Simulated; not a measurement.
## Electron–phonon scattering in Te2Pt (P-3m1)

The plan: relax Te2Pt (P-3m1), check its phonons, and, if the lattice is stable, compute its Eliashberg function and ρ(T).

Method: DFT PBE, scalar-relativistic, plane waves, PAW; PAW set soft_1.

### Step 1. Starting point

Symmetry: P-3m1, No. 164, trigonal system. The conventional cell has a = 4.010 Å, b = 4.010 Å, c = 5.201 Å, α = 90.00°, β = 90.00°, γ = 120.00°. Te has 3 Pt at 2.66 Å nearest. Pt has 6 Te at 2.66 Å nearest. Farther neighbours and most contacts between anions are not listed.

### Step 2. Rough relaxation

Large forces or a large pressure at the start call for a first relaxation with loose thresholds.

Input file input.yaml:

```yaml
crystal:
  lattice:
    - [4.01, 0.0, 0.0]
    - [-2.005, 3.4727618692, 0.0]
    - [0.0, 0.0, 5.201]
  atoms:
    - { symbol: Te, position: [0.3333333333, 0.6666666667, 0.25] }
    - { symbol: Te, position: [0.6666666667, 0.3333333333, 0.75] }
    - { symbol: Pt, position: [0.0, 0.0, 0.0] }
kpoints:
  mp_grid: { grid: [6, 6, 4] }
hamiltonian:
  xc: pbe
  pseudopotentials: { kind: paw, paw: { folder: soft_1 } }
scf:
  occupations: { method: gaussian, width: 0.1 }
output:
  forces: true
  stress: true
  eigenvalues: true
relax:
  adjacent_minimum: "off"
  f_tol: 0.05
  max_steps: 80
  cell: { stress_tol: 0.5 }
```

Launch:

```
$ dft run input.yaml --threads 16 --pin off --max-ram 92160MiB --backend cuda --events-out ev --progress --plain --runs-dir out --max-vram 78GiB
```

Numbers of over 12 decimals in the logs are rounded to 6 here.

The log of the run:

```text
The last accepted step is kept in <dir> (removed where the run ends without a failure and the disk answers)
Engine: dft, aarch64-unknown-linux-gnu
Pseudopotentials: kind: paw
Pseudopotential: Te, paw, valence charge 16, recommended cutoff 420 eV (normal), soft_1/Te.paw
Pseudopotential: Pt, paw, valence charge 18, recommended cutoff 420 eV (normal), soft_1/Pt.paw
Functional definition: PBE
  parameter kappa = 0.804
  parameter beta = 0.066725
  exchange = pbe_x(kappa = kappa, mu = beta*pi^2/3)
  correlation = pbe_c(beta = beta)
[...]
Crystal: 3 atoms, lattice volume = 72.428 Å³
Basis set: ecut = 420 eV, 1409 PW (Γ), exchange–correlation on 54×54×72 points (8 copies of the dense FFT grid, shifted against one another)
Bands: 30, of which v1, the nominal top of the filled ones, is band 25 counted from 1 (24 counted from 0)
Symmetry: 12 space group operations
Space group: P-3m1 (ITA 164), of the structure as read, at distance tolerance 4.2e-5 Å
k-points: 24 of 144
Non-local potential: Te, projectors of the file, l = 0: 2, l = 1: 2, l = 2: 2, l = 3: 1
Non-local potential: Pt, projectors of the file, l = 0: 3, l = 1: 2, l = 2: 2, l = 3: 1
PAW form: soft (Blöchl's): semilocal exchange-correlation on the pseudo side does not see the compensation charge
PAW one-centre angular grid: Te, 590 points (default); XC on 64 Gauss nodes
PAW one-centre angular grid: Pt, 590 points (default); XC on 64 Gauss nodes
Initial density: superposition of atomic densities (chi_scale 0.1, normalization cell, long waves kept (reshape's long-wave potential 0.01 eV rms))
Initial wavefunctions: pseudopotential atomic-orbital guess
[...]
Functional: x = pbe(κ = 0.804, μ = 0.219515), c = pbe(β = 0.066725)
SCF iter   1: F=—  HF=-26486.775683 eV  |F-HF|=—  |Δ(HF+E_count)|=         —  Δρ=7.65e-2  dr2=5.54e0  ethr=3.10e-3  ⟨swp⟩=8.2  Hψ=3528  notcnv=0
preconditioner: auto → Kerker (q_TF=auto, 2.565 Å⁻¹)  [metal: Δε(μ)=0.039 eV  Ē_g=8.992 eV  σ=0.100 eV  W_gap=0.21  n_scr=22 (ndim 8)  ℏωp=20.5 eV  f_vac=0.006  D(μ)=1.21/eV (n_scr^D=2)]
SCF iter   2: F=—  HF=-26486.043678 eV  |F-HF|=—  |Δ(HF+E_count)|=   7.32e-1  Δρ=3.73e-2  dr2=1.37e0  ethr=3.10e-3  ⟨swp⟩=2.1  Hψ=1159  notcnv=0
preconditioner: auto → Resta (q_TF=auto, 2.565 Å⁻¹)  ε∞=6.1  [insulator: Δε(μ)=0.255 eV  Ē_g=9.078 eV  σ=0.100 eV  W_gap=0.63  n_scr=22 (ndim 8)  ℏωp=20.5 eV  f_vac=0.008  D(μ)=0.67/eV (n_scr^D=2)  ε∞_Penn≈6.1]
SCF iter   3: F=—  HF=-26485.835779 eV  |F-HF|=—  |Δ(HF+E_count)|=   2.08e-1  Δρ=5.10e-3  dr2=1.59e-2  ethr=2.74e-3  ⟨swp⟩=2.0  Hψ=1007  notcnv=0
[...]
SCF iter   8: F=-26485.836888 eV  HF=-26485.836888 eV  |F-HF|=2.20e-9  |Δ(HF+E_count)|=   1.64e-7  Δρ=3.78e-6  dr2=1.23e-8  ethr=2.00e-10  ⟨swp⟩=7.4  Hψ=4222  notcnv=0
SCF 1 converged in 8 iterations: F = -26485.836888 eV  dr2 = 1.23e-8
  greatest PAW one-centre occupation: 1.000 electrons in one spin orbital (limit 2), on the Pt atom at site 2 (counted from 0), in its partial waves of l = 0
relax step   1: F+E_penalty+E_count = -26485.83688813 eV  Δ(F+E_penalty+E_count) = +0.000e0 eV  max|allowed force component| = 1.039e0 eV/Å  Δτ_max = 0.0000 Å  P = +8.620 GPa  Ω = 72.428 Å³  (8 SCF iters, dr2 threshold 1.00e-7 eV, accepted)
[...]
Crystal: 3 atoms, lattice volume = 81.138 Å³
Basis set: ecut = 420 eV, 1573 PW (Γ), exchange–correlation on 54×54×72 points (8 copies of the dense FFT grid, shifted against one another)
[...]
iter 1 solved again at ethr=7.71e-4 eV; its pass at ethr=3.10e-3 eV (dr2=3.86e-1 eV) is discarded
[...]
SCF iter   6: F=-26485.581049 eV  HF=-26485.581048 eV  |F-HF|=1.65e-7  |Δ(HF+E_count)|=   2.68e-6  Δρ=1.86e-5  dr2=1.76e-7  ethr=6.00e-10  ⟨swp⟩=8.3  Hψ=4534  notcnv=0
SCF 2 converged in 6 iterations: F = -26485.581049 eV  dr2 = 1.76e-7
relax step   2: F+E_penalty+E_count = -26485.58104850 eV  Δ(F+E_penalty+E_count) = +2.558e-1 eV  max|allowed force component| = 1.455e0 eV/Å  Δτ_max = 0.1946 Å  P = -7.521 GPa  Ω = 81.138 Å³  energy of the carried Pulay correction = -2.492e-3 eV  (6 SCF iters, dr2 threshold 3.00e-7 eV, rejected (line search))
[...]
Crystal: 3 atoms, lattice volume = 77.486 Å³
[...]
iter 1 solved again at ethr=2.12e-4 eV; its pass at ethr=3.10e-3 eV (dr2=1.06e-1 eV) is discarded
[...]
SCF 3 converged in 8 iterations: F = -26485.980654 eV  dr2 = 2.97e-10
relax step   3: F+E_penalty+E_count = -26485.98065410 eV  Δ(F+E_penalty+E_count) = -1.438e-1 eV  max|allowed force component| = 2.042e-1 eV/Å  Δτ_max = 0.0450 Å  P = -0.855 GPa  Ω = 77.486 Å³  energy of the carried Pulay correction = -1.482e-3 eV  (8 SCF iters, accepted)
[...]
relax step   4: F+E_penalty+E_count = -26485.98564623 eV  Δ(F+E_penalty+E_count) = -4.992e-3 eV  max|allowed force component| = 6.771e-2 eV/Å  Δτ_max = 0.0428 Å  P = -0.349 GPa  Ω = 78.738 Å³  energy of the carried Pulay correction = -1.834e-3 eV  (5 SCF iters, dr2 threshold 3.00e-7 eV, accepted)
[...]
relax step   5: F+E_penalty+E_count = -26485.98809907 eV  Δ(F+E_penalty+E_count) = -2.453e-3 eV  max|allowed force component| = 1.629e-2 eV/Å  Δτ_max = 0.0115 Å  P = +0.055 GPa  Ω = 78.058 Å³  energy of the carried Pulay correction = -1.644e-3 eV  (5 SCF iters, dr2 threshold 3.00e-7 eV, accepted)
[...]
SCF iter   5: F=—  HF=-26485.989461 eV  |F-HF|=—  |Δ(HF+E_count)|=   1.25e-7  Δρ=5.28e-6  dr2=2.97e-8  ethr=7.84e-11  ⟨swp⟩=2.0  Hψ=1297  notcnv=0
SCF iter   6: F=-26485.989461 eV  HF=-26485.989461 eV  |F-HF|=2.18e-11  |Δ(HF+E_count)|=  8.48e-10  Δρ=5.59e-7  dr2=2.35e-10  ethr=6.00e-12  ⟨swp⟩=5.0  Hψ=3671  notcnv=0
SCF 6 converged in 6 iterations: F = -26485.989461 eV  dr2 = 2.35e-10
relax step   6: F+E_penalty+E_count = -26485.98946111 eV  Δ(F+E_penalty+E_count) = -1.362e-3 eV  max|allowed force component| = 1.575e-2 eV/Å  Δτ_max = 0.0000 Å  P = +0.039 GPa  Ω = 78.058 Å³  stress off target by 1.58e-1 GPa  SCF on the basis re-selected at this cell (its energy is not comparable with the rows above)  (6 SCF iters)
basis re-selected at this cell: Δ(F+E_penalty+E_count) = -1.362e-3 eV, ΔP = -0.016 GPa vs the last step (what re-selecting the basis moved, of the pressure what is left beyond the Pulay correction that the steps carried, after the strain that the cell walked since its last selection, with what the two solves' SCF thresholds leave and, on support functions, any second-order correction that the steps lacked; it is no measure of the basis error at this ecutwfc). The dense FFT grid was sized anew with the basis: this SCF ran on 30×30×40 points, the steps before it on 27×27×36, so part of this shift can come from that change (see relax.cell in the input reference). [rest of the remark cut]
SCF converged after 6 iterations
Free energy (F): -26485.989461 eV
Harris-Foulkes:  -26485.989461 eV  (|F-HF|=2.18e-11)
Internal energy: -26485.985649 eV  (E = F + TS)
E sigma→0 (E₀):  -26485.987555 eV
Entropy (-TS):   -0.003812 eV (-1.271 meV/atom)
Fermi energy:    12.623871 eV
--- Per-component energies (eV) ---
  E_band       = -749.544799
  E_kinetic    = 940.726238
  E_local      = -5442.430256  (includes V_loc(G=0)·N_el)
  E_nonlocal   = 333.568499
  E_hartree    = 2500.554727
  E_xc         = -477.662315
  E_vxc        = -475.748950  (∫ρ·V_xc dr)
  E_paw        = -18824.763462  (= ΣΔE_a)
  E_vpaw       = -1106.770257  (= ΣTr[D̂ρ^β])
  E_aug_tail   = 0.001241  (compensation charges beyond the density's cutoff)
  E_ewald      = -5515.980321
  E_smearing   = -0.003812  (= −TS)
  E_closure    = 0.000000  (closes the sum)
  Σ components = -26485.989461   (vs F -26485.989461, Δ=0.00e0)
--- Forces (eV/Å), atoms counted from 1 ---
  atom   1  Te     0.00000000    -0.00000000     0.01575328
  atom   2  Te    -0.00000000     0.00000000    -0.01575328
  atom   3  Pt    -0.00000000     0.00000000     0.00000000
  max |Σ_I F_I| component: 5.39e-28 eV/Å
--- Stress (GPa, compression-positive) ---
       -0.020853      -0.000000       0.000000
       -0.000000      -0.020853      -0.000000
        0.000000      -0.000000       0.158323
  P = ⅓ Tr σ = 0.0389 GPa (0.389 kbar)
--- Band table (eV; the first three rows and the last of 24) ---
  k-point 0: bands = [... 21 lower, 10.0493, 12.1307, 12.1307, 13.7059, 13.7059, 13.8759, 15.5471, 16.5488, ... 1 higher]
  k-point 1: bands = [... 21 lower, 10.1184, 11.8227, 11.8227, 12.5638, 14.1936, 14.1936, 15.9967, 17.4462, ... 1 higher]
  k-point 2: bands = [... 21 lower, 10.4130, 11.1081, 11.5857, 11.5857, 14.6791, 14.6791, 16.7428, 17.7696, ... 1 higher]
  k-point 23: bands = [... 21 lower, 8.8722, 9.2685, 10.0743, 10.0743, 14.7819, 14.7819, 18.1014, 19.0899, ... 1 higher]
--- Relaxed structure (5 steps of the walk, 4 accepted, 1 SCFs on fresh bases) ---
  F+E_penalty+E_count = -26485.98946111 eV   max|allowed force component| = 1.575e-2 eV/Å   (the final SCF, on the basis selected at the relaxed cell)
  cell:  # Å, volume = 78.0584 Å³
    - [4.088661, 0, 0]
    - [-2.044330, 3.540884, 7.233660069625295e-18]
    - [0, 1.083352888544591e-17, 5.391716]
  atoms:
    - { symbol: Te, position: [0.333333, 0.666667, 0.252646] }
    - { symbol: Te, position: [0.666667, 0.333333, 0.747354] }
    - { symbol: Pt, position: [0, 0, -2.2235768454487054e-19] }
```

Elapsed: 3.6 s, on 1 × NVIDIA GB200 with 16 threads of Arm Neoverse V2, shared host; peak memory 1.2 GiB.

Step by step:

```
step  energy less that of the first step (eV)  largest force component (eV/Å)  pressure (GPa)  volume (Å³)
   1                                   0.0000                          1.0393            8.62        72.43
   2                                   0.2558                          1.4552           -7.52        81.14
   3                                  -0.1438                          0.2042           -0.86        77.49
   4                                  -0.1488                          0.0677           -0.35        78.74
   5                                  -0.1512                          0.0163            0.05        78.06
  6*                                  -0.1526                          0.0158            0.04        78.06
```

Relaxation steps marked * repeat the geometry before them on a plane-wave basis chosen anew for their cell, so energy and pressure can jump there. Relaxation step 2 was tried and not accepted.

Forces are held to the 12 operations that the run works with; a distortion that breaks them can't arise in this run.

```
conventional cell, symmetrised  before  after  change
                         a (Å)   4.010  4.089  +2.0 %
                         b (Å)   4.010  4.089  +2.0 %
                         c (Å)   5.201  5.392  +3.7 %
              volume (Å³/atom)   24.14  26.02  +7.8 %
```

The atoms that moved most (Å, as changes of fractional coordinates times the final cell):

```
atom     dx     dy      dz  length
 Te1  0.000  0.000   0.014   0.014
 Te2  0.000  0.000  -0.014   0.014
```

Final coordinates:

```xyz
3
Lattice="4.0887 0.0000 0.0000 -2.0443 3.5409 0.0000 0.0000 0.0000 5.3917" Properties=species:S:1:pos:R:3 pbc="T T T"
Te    0.0000    2.3606    1.3622
Te    2.0443    1.1803    4.0295
Pt    0.0000    0.0000    0.0000
```

This step gave:

- pressure: 0.03887 GPa
- volume per atom: 26.02 Å³/atom
- metallic on mesh: yes
- gap on the k-mesh: 0 eV

The largest force is now 0.016 eV/Å and the largest stress component 0.16 GPa.

### Step 3. Relaxation

Lattice constant and positions set the bands and the force constants, so the cell is relaxed first.

input.yaml, the sections that differ from step 2:

```yaml
crystal:
  lattice:
    - [4.0886608493, 0.0, 0.0]
    - [-2.0443304246, 3.5408841629, 0.0]
    - [0.0, 0.0, 5.3917155499]
  atoms:
    - { symbol: Te, position: [0.3333333333, 0.6666666667, 0.2526461592] }
    - { symbol: Te, position: [0.6666666667, 0.3333333333, 0.7473538408] }
    - { symbol: Pt, position: [0.0, 0.0, 0.0] }
kpoints:
  mp_grid: { grid: [9, 9, 6] }
relax:
  adjacent_minimum: "off"
  f_tol: 0.005
  max_steps: 80
  cell: { stress_tol: 0.05 }
# hamiltonian, scf, output: as in step 2
```

The log of the run:

```text
[the first part of the log is left out]
  E_vxc        = -475.796901  (∫ρ·V_xc dr)
  E_paw        = -18824.713081  (= ΣΔE_a)
  E_vpaw       = -1106.662474  (= ΣTr[D̂ρ^β])
  E_aug_tail   = 0.001234  (compensation charges beyond the density's cutoff)
  E_ewald      = -5539.616790
  E_smearing   = -0.006755  (= −TS)
  E_closure    = 0.000000  (closes the sum)
  Σ components = -26485.988888   (vs F -26485.988888, Δ=0.00e0)
[...]
--- Stress (GPa, compression-positive) ---
       -0.001060      -0.000000      -0.000000
       -0.000000      -0.001060      -0.000000
       -0.000000      -0.000000      -0.005810
  P = ⅓ Tr σ = -0.0026 GPa (-0.026 kbar)
--- Band table (eV; the first three rows and the last of 62) ---
[...]
--- Relaxed structure (5 steps of the walk, 4 accepted, 1 SCFs on fresh bases) ---
[...]
cell:  # Å, volume = 77.6203 Å³
    - [4.091150, -2.8885192416154886e-11, 4.700563391148277e-19]
    - [-2.045575, 3.543040, -9.401126782411528e-19]
    - [6.198631205511301e-19, -1.073634418567763e-18, 5.354934]
  atoms:
    - { symbol: Te, position: [0.333333, 0.666667, 0.254293] }
    - { symbol: Te, position: [0.666667, 0.333333, 0.745707] }
    - { symbol: Pt, position: [0, 0, 0] }
```

It took 8.8 s on 1 × NVIDIA GB200 with 16 threads; peak memory 1.1 GiB; 19 s of CPU time.

Relaxation path:

```
step  energy less that of the first step (eV)  largest force component (eV/Å)  pressure (GPa)  volume (Å³)
   1                                   0.0000                          0.0189           -0.03        78.06
   2                                   0.0003                          0.0781           -0.06        77.38
   3                                  -0.0003                          0.0009           -0.02        77.82
   4                                  -0.0005                          0.0052            0.00        77.72
   5                                  -0.0005                          0.0000            0.00        77.62
   6                                  -0.0004                          0.0000            0.00        77.62
```

The log counts 1 steps on a newly chosen plane-wave basis, not all of them marked here; energy and pressure can jump at such steps. Relaxation step 2 was tried and not accepted.

```
conventional cell, symmetrised  before  after  change
                         a (Å)   4.089  4.091  +0.1 %
                         b (Å)   4.089  4.091  +0.1 %
                         c (Å)   5.392  5.355  -0.7 %
              volume (Å³/atom)   26.02  25.87  -0.6 %
```

The relaxed structure:

```cif
data_structure
_symmetry_space_group_name_H-M 'P 1'
_symmetry_Int_Tables_number 1
_cell_length_a 4.0911
_cell_length_b 4.0911
_cell_length_c 5.3549
_cell_angle_alpha 90.000
_cell_angle_beta 90.000
_cell_angle_gamma 120.000
_cell_volume 77.62
loop_
_atom_site_label
_atom_site_type_symbol
_atom_site_fract_x
_atom_site_fract_y
_atom_site_fract_z
_atom_site_occupancy
Te1 Te 0.33333 0.66667 0.25429 1
Te2 Te 0.66667 0.33333 0.74571 1
Pt3 Pt 0.00000 0.00000 0.00000 1
```

This step gave:

```
pressure        : -0.002643 GPa
volume per atom : 25.87 Å³/atom
```

The largest force is now 2.1e-6 eV/Å and the largest stress component 0.0058 GPa.

### Step 4. Relaxing tightly for phonons

No force is left; the cell is relaxed once more with another smearing and tight thresholds.

input.yaml, the sections that differ from step 3:

```yaml
crystal:
  lattice:
    - [4.0911496384, 0.0, 0.0]
    - [-2.0455748192, 3.5430395175, 0.0]
    - [0.0, 0.0, 5.3549342008]
  atoms:
    - { symbol: Te, position: [0.3333333333, 0.6666666667, 0.2542929097] }
    - { symbol: Te, position: [0.6666666667, 0.3333333333, 0.7457070903] }
    - { symbol: Pt, position: [0.0, 0.0, 0.0] }
scf:
  occupations: { method: methfessel_paxton, width: 0.2 }
relax:
  adjacent_minimum: "off"
  f_tol: 0.001
  max_steps: 60
  cell: { stress_tol: 0.01 }
# kpoints, hamiltonian, output: as in step 3
```

The log of the run:

```text
[the first part of the log is left out]
  E_vxc        = -475.800128  (∫ρ·V_xc dr)
  E_paw        = -18824.719107  (= ΣΔE_a)
  E_vpaw       = -1106.673735  (= ΣTr[D̂ρ^β])
  E_aug_tail   = 0.001234  (compensation charges beyond the density's cutoff)
  E_ewald      = -5539.553203
  E_smearing   = -0.000930  (= −TS)
  E_closure    = 0.000000  (closes the sum)
  Σ components = -26485.986133   (vs F -26485.986133, Δ=0.00e0)
--- Forces (eV/Å), atoms counted from 1 ---
  atom   1  Te     0.00000000     0.00000000     0.00027953
[...]
0.000000       0.003584       0.000000
        0.000000       0.000000      -0.001181
  P = ⅓ Tr σ = 0.0020 GPa (0.020 kbar)
--- Band table (eV; the first three rows and the last of 62) ---
[...]
--- Relaxed structure (3 steps of the walk, 2 accepted, 1 SCFs on fresh bases) ---
[...]
cell:  # Å, volume = 77.6172 Å³
    - [4.091527, 0, 0]
    - [-2.045763, 3.543366, 0]
    - [0, 0, 5.353730]
  atoms:
    - { symbol: Te, position: [0.333333, 0.666667, 0.254233] }
    - { symbol: Te, position: [0.666667, 0.333333, 0.745767] }
    - { symbol: Pt, position: [0, 0, 0] }
```

Run time: 6.3 s. Hardware: 1 × NVIDIA GB200 with 16 threads; peak memory 1.1 GiB.

Little changed from the start: no atom moved by 0.005 Å and no cell edge by 0.1 %.

Numbers from this step:

| Quantity | Value |
| --- | --- |
| pressure | 0.001996 GPa |

The largest force is now 2.8e-4 eV/Å and the largest stress component 0.0036 GPa, small enough for phonons.

[end of part 1 of 3]

[Logs are printed without paths, hosts, clocks, repeated set-up lines and the standing remarks that a program may print on its own settings, such as how far it seeks lower states.]

[Hosts, paths, dates, database ids (printed as entryN), source tags and the programs' standing remarks are cut or masked in the printed files.]
